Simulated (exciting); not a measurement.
# Electron–core-hole interaction in the N K spectrum of Ca2NF

Aim: the N K absorption edge of Ca2NF with the electron–hole interaction treated explicitly, and what each term of the kernel does.

Calculated with exciting sodium; X-ray absorption, core-level Bethe-Salpeter equation, exchange and statically screened direct term, Tamm-Dancoff, all-electron LAPW+lo LDA.

This is a report of a sequence of runs, with most program output left out.

## (1) Starting point

The structure is tetragonal, space group I4_1/amd (No. 141). The conventional cell has a = 4.919 Å, b = 4.919 Å, c = 10.403 Å, α = 90.00°, β = 90.00°, γ = 90.00°. Nearest to Ca lie 3 N at 2.37 to 2.47 Å and 3 F at 2.47 to 2.83 Å. Nearest to F lie 6 Ca at 2.47 to 2.83 Å. Nearest to N lie 6 Ca at 2.37 to 2.47 Å. Farther neighbours and most contacts between anions are not listed.

Structure file:

```cif
data_structure
_symmetry_space_group_name_H-M 'I4_1/amd:1'
_symmetry_Int_Tables_number 141
_cell_length_a 4.9189
_cell_length_b 4.9189
_cell_length_c 10.4028
_cell_angle_alpha 90.000
_cell_angle_beta 90.000
_cell_angle_gamma 90.000
_cell_volume 251.70
loop_
_atom_site_label
_atom_site_type_symbol
_atom_site_symmetry_multiplicity
_atom_site_Wyckoff_symbol
_atom_site_fract_x
_atom_site_fract_y
_atom_site_fract_z
_atom_site_occupancy
Ca1 Ca 8 e 0.50000 0.00000 0.47791 1
F1 F 4 a 0.00000 0.00000 0.00000 1
N1 N 4 b 0.50000 0.00000 0.25000 1
```

Differences between curves are given as r.m.s. difference over r.m.s. height.

## (2) The self-consistent potential

The species files are the program's own, with muffin-tin radii set in the input.

File input.xml:

```
<input>
  <title>Ca2NF</title>
  <structure speciespath="." autormt="false" epslat="1.0e-5">
    <crystal>
      <basevect>-4.6476793575 4.6476793575 9.8292120142</basevect>
      <basevect>4.6476793575 -4.6476793575 9.8292120142</basevect>
      <basevect>4.6476793575 4.6476793575 -9.8292120142</basevect>
    </crystal>
    <species speciesfile="Ca.xml" rmt="2.464">
      <atom coord="0.4779080000 0.9779080000 0.5000000000"/>
      <atom coord="0.7279080000 0.7279080000 0.0000000000"/>
      <atom coord="0.0220920000 0.5220920000 0.5000000000"/>
      <atom coord="0.2720920000 0.2720920000 0.0000000000"/>
    </species>
    <species speciesfile="F.xml" rmt="2.064">
      <atom coord="0.0000000000 0.0000000000 0.0000000000"/>
      <atom coord="0.7500000000 0.2500000000 0.5000000000"/>
    </species>
    <species speciesfile="N.xml" rmt="1.882">
      <atom coord="0.2500000000 0.7500000000 0.5000000000"/>
      <atom coord="0.5000000000 0.5000000000 0.0000000000"/>
    </species>
  </structure>
  <groundstate do="fromscratch" xctype="LDA_PW" ngridk="3 3 4" rgkmax="6.5" gmaxvr="14" nempty="8" swidth="0.001" maxscl="100" epsengy="1e-5"/>
</input>
```

The run is started by

```
$ OMP_NUM_THREADS=1 mpirun -n 4 exciting
```

Elapsed: 78 s, on 4 MPI ranks of Arm Neoverse V1, shared host.

The mesh shows a gap of 1.65 eV. Core levels (Dirac, from the valence top):

```
atom  level  energy (eV)
  Ca  1s1/2      -3929.3
  Ca  2s1/2       -404.7
  Ca  2p1/2       -328.6
  Ca  2p3/2       -325.0
   F  1s1/2       -651.7
   N  1s1/2       -370.8
```

## (3) A richer basis for the empty states

Each species file gets more local orbitals, built from u and its energy derivative at 0.15 Ha and u at 0.9 Ha.

input.xml is that of step 2.

File SPECIES.xml, added lines:

```
<lo l="L">  <!-- L = 0, 1, 2 -->
  <wf matchingOrder="0" trialEnergy="0.1500" searchE="false"/>
  <wf matchingOrder="1" trialEnergy="0.1500" searchE="false"/>
  <wf matchingOrder="0" trialEnergy="0.9000" searchE="false"/>
</lo>
```

The run is started by

```
$ OMP_NUM_THREADS=1 mpirun -n 4 exciting
```

It took 87 s on 4 MPI ranks.

Against the first ground state the total energy moves by -9 meV an atom and the gap by 0.00 eV.

## (4) Screening, kernels and BSE for N atom 7

The absorber has 2 Ca at 2.37 Å and 4 Ca at 2.47 Å (distorted octahedral, site symmetry -4m2).

Changes to input.xml since step 3:

```diff
@@ -23,3 +23,20 @@
   </structure>
-  <groundstate do="fromscratch" xctype="LDA_PW" ngridk="3 3 4" rgkmax="6.5" gmaxvr="14" nempty="8" swidth="0.001" maxscl="100" epsengy="1e-5"/>
+  <groundstate do="skip" xctype="LDA_PW" ngridk="3 3 4" rgkmax="6.5" gmaxvr="14" nempty="8" swidth="0.001" maxscl="100" epsengy="1e-5"/>
+  <xs xstype="BSE" ngridk="2 2 3" ngridq="2 2 3" vkloff="0.097 0.273 0.493" rgkmax="6.5" nempty="66" gqmax="3" lmaxapwwf="5" lmaxemat="2" broad="0.01654" tevout="true">
+    <energywindow intv="13.242 14.859" points="439"/>
+    <screening screentype="full" nempty="96"/>
+    <BSE xas="true" xasspecies="3" xasatom="1" xasedge="K" bsetype="singlet" nstlxas="1 62"/>
+    <qpointset>
+      <qpoint>0 0 0</qpoint>
+    </qpointset>
+    <plan>
+      <doonly task="xsgeneigvec"/>
+      <doonly task="writepmatxs"/>
+      <doonly task="scrgeneigvec"/>
+      <doonly task="scrwritepmat"/>
+      <doonly task="screen"/>
+      <doonly task="scrcoulint"/>
+      <doonly task="exccoulint"/>
+    </plan>
+  </xs>
 </input>
```

File input.xml for the last start (plan only):

```
  <plan>
    <doonly task="bse"/>
  </plan>
```

The run is started by

```
$ OMP_NUM_THREADS=1 mpirun -n 4 exciting
$ OMP_NUM_THREADS=4 exciting
```

The job ended after 11 min (4 MPI ranks).

Wall time by task: xsgeneigvec 7.1 s, writepmatxs 6.4 s, scrgeneigvec 6.4 s, scrwritepmat 5.6 s, screen 2.7 min, scrcoulint 2.6 min, exccoulint 5 min, bse 2.7 s.

The N K spectrum of N atom 7 (energy from the Kohn–Sham onset, core level to the lowest empty state found on the meshes used, 372.35 eV; the ground-state mesh sets it, and the shifted mesh has its lowest transition 0.37 eV above it; Im ε scaled to the maximum of the singlet run; cut below the end of the band set):

```
E (eV)  isotropic  ε ⊥ c  ε ∥ c
  -4.0       0.02   0.02   0.02
  -3.5       0.03   0.03   0.02
  -3.0       0.03   0.03   0.03
  -2.5       0.04   0.04   0.04
  -2.0       0.05   0.06   0.05
  -1.5       0.07   0.08   0.06
  -1.0       0.11   0.12   0.10
  -0.5       0.21   0.23   0.17
   0.0       0.42   0.47   0.32
   0.5       0.82   0.88   0.69
   1.0       1.00   1.05   0.89
   1.5       0.85   0.93   0.71
   2.0       0.72   0.77   0.63
   2.5       0.72   0.70   0.78
   3.0       0.70   0.66   0.78
   3.5       0.71   0.59   0.93
   4.0       0.69   0.63   0.82
   4.5       0.75   0.76   0.71
   5.0       0.59   0.62   0.53
   5.5       0.45   0.48   0.40
   6.0       0.42   0.48   0.29
   6.5       0.46   0.58   0.22
   7.0       0.35   0.42   0.23
   7.5       0.32   0.34   0.26
   8.0       0.44   0.45   0.42
   8.5       0.42   0.38   0.51
   9.0       0.33   0.27   0.44
   9.5       0.24   0.19   0.35
  10.0       0.21   0.16   0.29
  10.5       0.19   0.16   0.26
  11.0       0.17   0.14   0.23
  11.5       0.18   0.15   0.23
  12.0       0.23   0.21   0.27
  12.5       0.24   0.23   0.24
  13.0       0.22   0.21   0.22
  13.5       0.17   0.17   0.18
  14.0       0.14   0.14   0.12
  14.5       0.13   0.13   0.12
  15.0       0.12   0.12   0.12
  15.5       0.13   0.12   0.14
  16.0       0.15   0.15   0.15
  16.5       0.14   0.14   0.13
  17.0       0.14   0.15   0.13
  17.5       0.15   0.16   0.14
  18.0       0.14   0.14   0.14
  18.5       0.16   0.15   0.18
  19.0       0.20   0.19   0.23
  19.5       0.22   0.21   0.25
  20.0       0.25   0.25   0.26
  20.5       0.32   0.35   0.26
  21.0       0.39   0.44   0.30
```

Maxima (height): 1.0 eV (1.00), 2.6 eV (0.73), 3.6 eV (0.71), 4.5 eV (0.75), 6.5 eV (0.46), 8.2 eV (0.46) and 21.1 eV (0.39); 1 lower ones aren't listed.

The Hamiltonian has 1488 rows. The lowest groups of eigenvalues and the brightest ones, on the scale above (the program counts from the shifted mesh's onset, 0.37 eV higher). Core spinors bring spin-forbidden partners, so dark means forbidden by spin or by symmetry, and the shifted mesh splits states that symmetry would keep together:

```
energy (eV)  states within 10 meV  relative strength
     -0.325                     2               0.16
     -0.069                     2              0.078
     -0.049                     2               0.20
      0.007                     2               0.19
      0.387                     2               0.40
      0.428                     1               dark
      0.443                     1               0.76
      0.657                     1               0.63
      0.778                     1               0.79
      1.160                     1               0.72
      1.283                     2               0.63
      2.587                     1               0.70
      6.523                     1               1.00
```

## (5) Independent particles

Changes to input.xml since step 4:

```diff
@@ -27,3 +27,3 @@
     <screening screentype="full" nempty="96"/>
-    <BSE xas="true" xasspecies="3" xasatom="1" xasedge="K" bsetype="singlet" nstlxas="1 62"/>
+    <BSE xas="true" xasspecies="3" xasatom="1" xasedge="K" bsetype="IP" nstlxas="1 62"/>
     <qpointset>
@@ -32,9 +32,3 @@
     <plan>
-      <doonly task="xsgeneigvec"/>
-      <doonly task="writepmatxs"/>
-      <doonly task="scrgeneigvec"/>
-      <doonly task="scrwritepmat"/>
-      <doonly task="screen"/>
-      <doonly task="scrcoulint"/>
-      <doonly task="exccoulint"/>
+      <doonly task="bse"/>
     </plan>
```

The run is started by

```
$ OMP_NUM_THREADS=4 exciting
```

The job ended after 1.5 s (4 threads).

Maxima (height): 5.8 eV (0.73), 7.5 eV (0.60), 9.5 eV (0.57), 13.4 eV (0.33) and 16.8 eV (0.19); 1 lower ones aren't listed. The spectrum differs from the singlet run by 60 % r.m.s. Moving the earlier curve by +2.9 eV leaves 34 %. The highest maximum lies at 5.8 eV (0.73), against 1.0 eV (1.00).

## (6) Exchange alone

Changes to input.xml since step 5:

```diff
@@ -27,3 +27,3 @@
     <screening screentype="full" nempty="96"/>
-    <BSE xas="true" xasspecies="3" xasatom="1" xasedge="K" bsetype="IP" nstlxas="1 62"/>
+    <BSE xas="true" xasspecies="3" xasatom="1" xasedge="K" bsetype="RPA" nstlxas="1 62"/>
     <qpointset>
```

The run is started by

```
$ OMP_NUM_THREADS=4 exciting
```

The job ended after 4.5 s (4 threads).

Maxima (height): 5.9 eV (0.70), 7.5 eV (0.60), 9.6 eV (0.58), 13.4 eV (0.34) and 16.8 eV (0.19); 1 lower ones aren't listed. Against the independent-particle run the r.m.s. difference is 4 %.

## (7) Direct term alone

Changes to input.xml since step 6:

```diff
@@ -27,3 +27,3 @@
     <screening screentype="full" nempty="96"/>
-    <BSE xas="true" xasspecies="3" xasatom="1" xasedge="K" bsetype="RPA" nstlxas="1 62"/>
+    <BSE xas="true" xasspecies="3" xasatom="1" xasedge="K" bsetype="triplet" nstlxas="1 62"/>
     <qpointset>
```

The run is started by

```
$ OMP_NUM_THREADS=4 exciting
```

Run time: 4.5 s. Hardware: 4 threads.

Maxima (height): 0.9 eV (1.09), 2.6 eV (0.74), 3.5 eV (0.71), 4.4 eV (0.72) and 6.4 eV (0.44); 3 lower ones aren't listed. Against the singlet run the r.m.s. difference is 7 %. The highest maximum lies at 0.9 eV (1.09), against 1.0 eV (1.00).

## (8) A changed run

In this try the input is made faulty on purpose, to show what that does.

Changes to input.xml since step 7:

```diff
@@ -26,4 +26,4 @@
     <energywindow intv="13.242 14.859" points="439"/>
-    <screening screentype="full" nempty="96"/>
-    <BSE xas="true" xasspecies="3" xasatom="1" xasedge="K" bsetype="triplet" nstlxas="1 62"/>
+    <screening screentype="full" nempty="8"/>
+    <BSE xas="true" xasspecies="3" xasatom="1" xasedge="K" bsetype="singlet" nstlxas="1 62"/>
     <qpointset>
@@ -32,3 +32,6 @@
     <plan>
-      <doonly task="bse"/>
+      <doonly task="scrgeneigvec"/>
+      <doonly task="scrwritepmat"/>
+      <doonly task="screen"/>
+      <doonly task="scrcoulint"/>
     </plan>
```

File input.xml for the last start (plan only):

```
  <plan>
    <doonly task="bse"/>
  </plan>
```

The run is started by

```
$ OMP_NUM_THREADS=1 mpirun -n 4 exciting
$ OMP_NUM_THREADS=4 exciting
```

It took 3.6 min on 4 MPI ranks.

Wall time by task: scrgeneigvec 6.6 s, scrwritepmat 5 s, screen 39 s, scrcoulint 2.6 min, bse 2.7 s.

The input has a fault: far too few empty states in the screening. Against the singlet run the r.m.s. difference is 93 %. Moving the earlier curve by -1.5 eV leaves 53 %. The highest maximum lies at -0.4 eV (2.18), against 1.0 eV (1.00). The first bright state moves from -0.32 to -0.71 eV. Too few states underscreen, so the attraction is too strong.

```
E (eV)  first run  this run
  -4.0       0.02      0.05
  -3.0       0.03      0.09
  -2.0       0.05      0.22
  -1.0       0.11      1.07
   0.0       0.42      1.68
   1.0       1.00      0.67
   2.0       0.72      0.58
   3.0       0.70      0.51
   4.0       0.69      0.47
   5.0       0.59      0.28
   6.0       0.42      0.29
   7.0       0.35      0.21
   8.0       0.44      0.31
   9.0       0.33      0.17
  10.0       0.21      0.13
  11.0       0.17      0.12
  12.0       0.23      0.18
  13.0       0.22      0.14
  14.0       0.14      0.10
  15.0       0.12      0.10
  16.0       0.15      0.12
  17.0       0.14      0.13
  18.0       0.14      0.13
  19.0       0.20      0.19
  20.0       0.25      0.26
  21.0       0.39      0.28
```

## (9) From independent particles to the full kernel

```
      level  curve passes 0.15 (eV)  highest maximum (eV)  its height
         IP                     1.2                   5.8        0.73
        RPA                     1.2                   5.9        0.70
direct only                    -0.8                   0.9        1.09
    singlet                    -0.7                   1.0        1.00
```

```
E (eV)    IP   RPA  direct only  singlet
  -4.0  0.01  0.01         0.02     0.02
  -3.0  0.01  0.01         0.03     0.03
  -2.0  0.02  0.02         0.06     0.05
  -1.0  0.03  0.02         0.13     0.11
   0.0  0.05  0.05         0.50     0.42
   1.0  0.13  0.12         1.08     1.00
   2.0  0.34  0.31         0.73     0.72
   3.0  0.40  0.37         0.70     0.70
   4.0  0.50  0.46         0.68     0.69
   5.0  0.53  0.49         0.56     0.59
   6.0  0.71  0.70         0.40     0.42
   7.0  0.52  0.52         0.34     0.35
   8.0  0.46  0.47         0.43     0.44
   9.0  0.52  0.52         0.31     0.33
  10.0  0.48  0.51         0.20     0.21
  11.0  0.33  0.34         0.16     0.17
  12.0  0.24  0.25         0.22     0.23
  13.0  0.31  0.32         0.21     0.22
  14.0  0.31  0.32         0.13     0.14
  15.0  0.20  0.21         0.12     0.12
  16.0  0.17  0.17         0.14     0.15
  17.0  0.18  0.18         0.14     0.14
  18.0  0.17  0.18         0.14     0.14
  19.0  0.15  0.15         0.20     0.20
  20.0  0.20  0.20         0.25     0.25
  21.0  0.26  0.26         0.38     0.39
```

## (10) Outcome

```json
{
  "absorber and edge": "N K, atom 7",
  "surroundings": "2 Ca at 2.37 Å and 4 Ca at 2.47 Å (distorted octahedral, site symmetry -4m2)",
  "first bright state": "-0.32 eV from the Kohn–Sham onset, on this mesh",
  "highest maximum": "1.0 eV",
  "cost of the BSE run": "11 min on 4 MPI ranks of Arm Neoverse V1, shared host; the last task ran on as many threads"
}
```

In words: Is a core exciton bound? Undecided on this mesh: the first bright state (over 5 % of the brightest) lies at -0.32 eV from the Kohn–Sham onset and at -0.69 eV from the lowest bare transition of its own mesh. Exchange alone changes the independent-particle spectrum by 4 % r.m.s. Leaving exchange out of the full kernel changes the spectrum by 7 % r.m.s. Binding energies aren't converged on 12 k points, and fine structure above the first lines is partly noise of the mesh. Exchange and the short-range direct term aren't converged in the kernel cutoff. The zero comes from the unshifted 3×3×4 ground-state mesh; it is exact only where the band minimum lies on that mesh. The Kohn–Sham onset, 372 eV, is no photon energy: the scale needs a rigid shift. Bands and screening come from semilocal DFT, whose small gap overscreens. Vibrations and energy-dependent lifetimes are left out. The structure is a Materials Project entry, computed there, and may be a hypothetical form.

[Logs are printed without paths, hosts, clocks, repeated set-up lines and the standing remarks that a program may print on its own settings, such as how far it seeks lower states.]

[Hosts, paths, dates, database ids (printed as entryN), source tags and the programs' standing remarks are cut or masked in the printed files.]
